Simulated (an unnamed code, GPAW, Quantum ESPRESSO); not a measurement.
# TiSi2: valence-band photoemission, part 8 of 8

What would valence photoemission of TiSi2 look like, and what sets its shape?

unnamed code, Quantum ESPRESSO 7.5 and GPAW 26.7.0; DFT, PBE, plane-wave PAW, default files, scalar-relativistic (the session's first sound run).

So far. Step 5 (The same cell in Quantum ESPRESSO): The run ends at a pressure of 2.25 GPa, with forces up to 0.20 eV/Å. Step 8 (Quantum ESPRESSO: bands): Of the bands kept, 4 cross the Fermi level on this path.

The database entry behind the starting cell is an old determination (1939), so it need not match the best structure at ambient conditions.

### Step 11. GPAW with atomic orbitals

This step: DFT, PBE, PAW datasets of GPAW, numerical atomic orbitals (LCAO), scalar-relativistic (GPAW 26.7.0).

An atomic-orbital basis pays off in large cells; this run shows what it costs in accuracy.

run.py

```python
import json
import numpy as np
from ase import Atoms
from ase.parallel import paropen
from gpaw import GPAW, PW, FermiDirac, Mixer, MixerDif, setup_paths

atoms = Atoms(['Ti', 'Ti', 'Si', 'Si', 'Si', 'Si'],
              cell=[[0.0, 4.118, 4.2615], [2.3865, 0.0, 4.2615], [2.3865, 4.118, 0.0]],
              scaled_positions=[[0.5, 0.5, 0.5], [0.75, 0.75, 0.75], [0.833, 0.167, 0.833], [0.167, 0.833, 0.167], [0.417, 0.083, 0.417], [0.083, 0.417, 0.083]],
              pbc=(True, True, True))
params = dict(mode='lcao',
              xc='PBE',
              kpts={'size': (10, 10, 10), 'gamma': True},
              occupations=FermiDirac(0.05),
              nbands=-16,
              maxiter=200,
              txt='gs.txt',
              basis='dzp',
              h=0.2)
atoms.calc = calc = GPAW(**params)
atoms.get_potential_energy()
ef = calc.get_fermi_level()
nk, ns = len(calc.get_ibz_k_points()), calc.get_number_of_spins()
out = dict(free=atoms.get_potential_energy(force_consistent=True), ef=ef, nel=calc.get_number_of_electrons(), cell=atoms.cell[:], frac=atoms.get_scaled_positions(wrap=False),
           eig=[[calc.get_eigenvalues(k, s) for k in range(nk)] for s in range(ns)], forces=atoms.get_forces(apply_constraint=False))
dense = calc.fixed_density(kpts={'size': (14, 14, 14), 'gamma': True}, txt='dos.txt')
out['eig_dense'] = [[dense.get_eigenvalues(k, s) for k in range(len(dense.get_ibz_k_points()))] for s in range(ns)]
dos = dense.dos(shift_fermi_level=False)
e = ef + np.arange(-30, 12, 0.05)
out['e'], out['dos'] = e - ef, dos.raw_dos(e, width=0.1)
kpts = [[0.0, 0.0, 0.0], [0.05, 0.0, 0.05], [0.1, 0.0, 0.1], [0.15, 0.0, 0.15], ..., [0.5, 0.5, 0.5]]  # list cut here
bands = calc.fixed_density(kpts=kpts, symmetry='off', txt='bands.txt')
out['band_e'] = [[bands.get_eigenvalues(k, s) for k in range(len(kpts))] for s in range(ns)]
with paropen('out.json', 'w') as f:
    json.dump(out, f, default=lambda a: a.tolist())
```

Run with:

```console
$ OMP_NUM_THREADS=1 mpirun -n 2 gpaw python run.py > run.log
```

What it wrote:

```text
__  _  _
 | _ |_)|_||  |
 |__||  | ||/\| - 26.7.0

units:  Angstrom and eV
cores:  2
OpenMP: True

Versions:

Paths:

Git-hashes:

OMP_NUM_THREADS: 1

Environment variables:
  GPAW_CPUPY:          False
  GPAW_DEBUG:          False
  GPAW_MPI_BACKEND:    cgpaw
  GPAW_MPI_OPTIONS:    None
  GPAW_NO_C_EXTENSION: False
  GPAW_NO_GPU_MPI:     False
  GPAW_TRACE:          False
  GPAW_USE_GPUS:       False

Input parameters:
  mode=LCAO(),
  basis={'default': 'dzp'},
  h=0.2,
  kpts=MonkhorstPack(size=(10, 10, 10), gamma=True),
  maxiter=200,
  nbands=-16,
  occupations=Occupations(name='fermi-dirac', width=0.05, fixmagmom=False),
  xc=XC(name='PBE')

                Ti

              Si

            Ti
           Si

         Si
[...]
Atoms  # Å, Bohr magnetons
|   | symbol |        x |        y |        z |    initial magnetic moments |
|---|--------|----------|----------|----------|-----------------------------|
| 0 |     Ti | 2.386500 | 4.118000 | 4.261500 | ( 0.0000,  0.0000,  0.0000) |
| 1 |     Ti | 3.579750 | 6.177000 | 6.392250 | ( 0.0000,  0.0000,  0.0000) |
| 2 |     Si | 2.386500 | 6.860588 | 4.261500 | ( 0.0000,  0.0000,  0.0000) |
| 3 |     Si | 2.386500 | 1.375412 | 4.261500 | ( 0.0000,  0.0000,  0.0000) |
| 4 |     Si | 1.193250 | 3.434412 | 2.130750 | ( 0.0000,  0.0000,  0.0000) |
[...]
Unit cell  # Å
| periodic |        x |        y |        z |  lengths |    angles |
|----------|----------|----------|----------|----------|-----------|
|      yes | 0.000000 | 4.118000 | 4.261500 | 5.926070 | 75.818355 |
|      yes | 2.386500 | 0.000000 | 4.261500 | 4.884236 | 53.042013 |
|      yes | 2.386500 | 4.118000 | 0.000000 | 4.759549 | 51.139632 |

Number of symmetries: 4
Symmetry operations  # r_c * U_cc + t_c -> r_c
|   | kind |            matrix            |
|---|------|------------------------------|
| 0 |  E   |  1, 0, 0,  0, 1, 0,  0, 0, 1 |
| 1 |  C2  |  0, 1,-1,  1, 0,-1,  0, 0,-1 |
| 2 |  C2  |  0,-1, 1,  0,-1, 0,  1,-1, 0 |
| 3 |  C2  | -1, 0, 0, -1, 0, 1, -1, 1, 0 |

BZ-sampling:
  Number of BZ points: 1000
  Number of IBZ points: 171

  Monkhorst-Pack size: [10, 10, 10]
  Monkhorst-Pack shift: [0.05, 0.05, 0.05]

K-points  # in reciprocal-cell coordinates
|     |                                coordinates |     weight |
|-----|--------------------------------------------|------------|
|   0 | (  0.00000000,   0.00000000,   0.00000000) | 0.00100000 |
|   1 | (  0.00000000,   0.10000000,   0.10000000) | 0.00200000 |
|   2 | (  0.00000000,   0.20000000,   0.20000000) | 0.00200000 |
[...]
| ... |                                            |            |
[...]
basis functions: 110
Spin-components: 1 (collinear spins)
[...]
|   3p |  2.000 |      -4.081 |    1.058 |
    |    s |        |      16.399 |    1.058 |
    |    p |        |      23.130 |    1.058 |
    |    d |        |       0.000 |    1.058 |

    LCAO basis set for Si:
      Name: dzp
      File: Si.dzp.basis.gz
      Number of radial functions: 5
      Number of spherical harmonics: 13
        l=0, rc=6.8594 Bohr: 3s-sz confined orbital
        l=1, rc=9.0625 Bohr: 3p-sz confined orbital
        l=0, rc=3.8906 Bohr: 3s-dz split-valence wave
        l=1, rc=5.2344 Bohr: 3p-dz split-valence wave
        l=2, rc=9.0625 Bohr: d-type Gaussian polarization
      Number of RI-basis functions 0

Reference energy: -77993.405564  # eV

eigensolver:
  <gpaw.new.lcao.eigensolver.LCAOEigensolver object at 0x4be5c5eb37a0>
density mixing:
  MSR1-Mixer
  Pratt-step length: 0.05
  Maximum mixing coefficient: 0.75
  Old densities: 10
  SVD Regularization: 0.005
  Good broyden scale: 1.0
  Trust region scale: 1.0
  Backstep threshold: 4.0
  History deletion threshold: 6.0
  Fourier metric: weight=20.0, sigma=0.015

occupation numbers:
  Fermi-Dirac:
    width: 0.0500  # eV

FastPoissonSolver using
    Stencil: 12*3+1=37 point O(h^6) finite-difference Laplacian
    FFT axes: [np.int64(0), np.int64(1), np.int64(2)]
    FST axes: []

xc functional:
  name: PBE with 2 nearest neighbor stencil
interpolation: tri-quintic # 5. degree polynomial

convergence criteria:
- Maximum [total energy] change in last 3 cyles: 0.0005 eV / valence electron
- Maximum integral of absolute [dens]ity change: 0.0001 electrons / valence electron
- Maximum integral of absolute [eigenst]ate change: 4e-08 eV^2 / valence electron
maximum number of iterations: 200

SCF iterations
|iter     |      energy | eigst |  dens |
|---------|-------------|-------|-------|
|iter:   1|  -37.633848 |      c|       |
|iter:   2|  -37.556508 |      c| -1.17 |
|iter:   3|  -37.280858 |      c| -1.20 |
|iter:   4|  -37.273008 |      c| -1.67 |
|iter:   5|  -37.238997 |      c| -1.92 |
|iter:   6|  -37.240150 |      c| -2.45 |
|iter:   7|  -37.240145c|      c| -3.26 |
|iter:   8|  -37.240146c|      c| -4.01c|

Converged in 8 steps
Energy contributions relative to reference atoms: (reference = -77993.405564)

Energy contributions:
  Kinetic:          45.148026
  Coulomb:         -36.451942
  Zero:              0.678669
  External:          0.000000
  Xc:              -46.606536
  Entropy:          -0.016725
  Spinorbit:         0.000000
  ----------------------------
  Free energy:     -37.248508
  Extrapolated:    -37.240146

dipole moment: (-5.081904, -8.769026, -9.074600)  # |e|*Ang

Fermi level: 9.853
Eigenvalues  # (at kpt = [0.000, 0.000, 0.000])
| band index |      eig [eV] | occ [0-2] |
|------------|---------------|-----------|
|          0 |       -46.380 |     2.000 |
|        ... |               |           |
|         13 |         5.958 |     2.000 |
|         14 |         6.027 |     2.000 |
[...]
|         28 |        13.727 |     0.000 |
|        ... |               |           |
|         35 |        20.370 |     0.000 |

No gap
No difference between direct/indirect transitions
```

Hardware: 2 MPI ranks of Arm Neoverse V1, shared host.

The run was cut off at its time limit.

### Step 12. Summary of results

```yaml
least_gap_on_the_mesh_and_the_path: under 0.05 eV or none
strongest_listed_peak_within_13_ev_of_the_zero_at_1486p7_ev: 8.1 eV binding, mostly Si 3s
strongest_listed_peak_within_13_ev_of_the_zero_at_21p2_ev: 1.1 eV binding, mostly Ti 3d
ti_3d_centre_of_the_filled_part: -2.21 eV (3.2 states an atom)
pbe_54_s_on_2_threads: no clear gap, highest Al Kα peak within 13 eV at 8.1 eV (Si 3s)
pbesol_54_s_on_2_threads: no clear gap, highest Al Kα peak within 13 eV at 1.3 eV (Ti 3d)
coarse_dos_18_s_on_2_threads: no clear gap, highest Al Kα peak within 13 eV at 8.2 eV (Si 3s)
qe: no clear gap, highest Al Kα peak within 13 eV at 1.2 eV (Ti 3d)
```

**Reading.** TiSi2 is without a gap at the base level, and its valence spectrum changes with photon energy as the shells' cross sections do. At 21.2 eV the valence spectrum has its highest listed peaks within 10.8 eV at 1.1 eV (Ti 3d) and 2.0 eV (Ti 3d). At 1486.7 eV the valence spectrum has its highest listed peaks within 13 eV at 1.2 eV (mixed, Ti 3d leading), 2.0 eV (mixed, Si 3p leading), 6.0 eV (Si 3s), 8.1 eV (Si 3s) and 10.5 eV (Si 3s). The shell named is the one with most of the intensity, cross sections included, not always the one with most states there. In the main run, from 1486.7 eV towards hard X-rays the Si 3s share grows by 20 points, as its cross section falls more slowly with photon energy than those of the shells it gains on. At 21.2 eV the area is led by Ti 3d (87 %), at 8047.8 eV by Si 3s (82 %), since cross sections fall faster with photon energy for shells of higher angular momentum. Kohn–Sham levels aren't quasiparticle energies, so peak positions are approximate. Each run has its own recipe for the spectra (widths, photon energies, in some runs the light), so peak heights and places can differ between runs for that reason too.

[Logs are printed without paths, hosts, clocks, repeated set-up lines and the standing remarks that a program may print on its own settings, such as how far it seeks lower states.]

[Hosts, paths, dates, database ids (printed as entryN), source tags and the programs' standing remarks are cut or masked in the printed files.]

[Maps of the electrostatic potential energy from the unnamed code leave out the sawtooth potential of an applied field or a dipole correction, so their vacuum need not be flat; work functions include it.]

[Peak lists hold at most the 14 tallest peaks of each spectrum; further lines can be left out.]
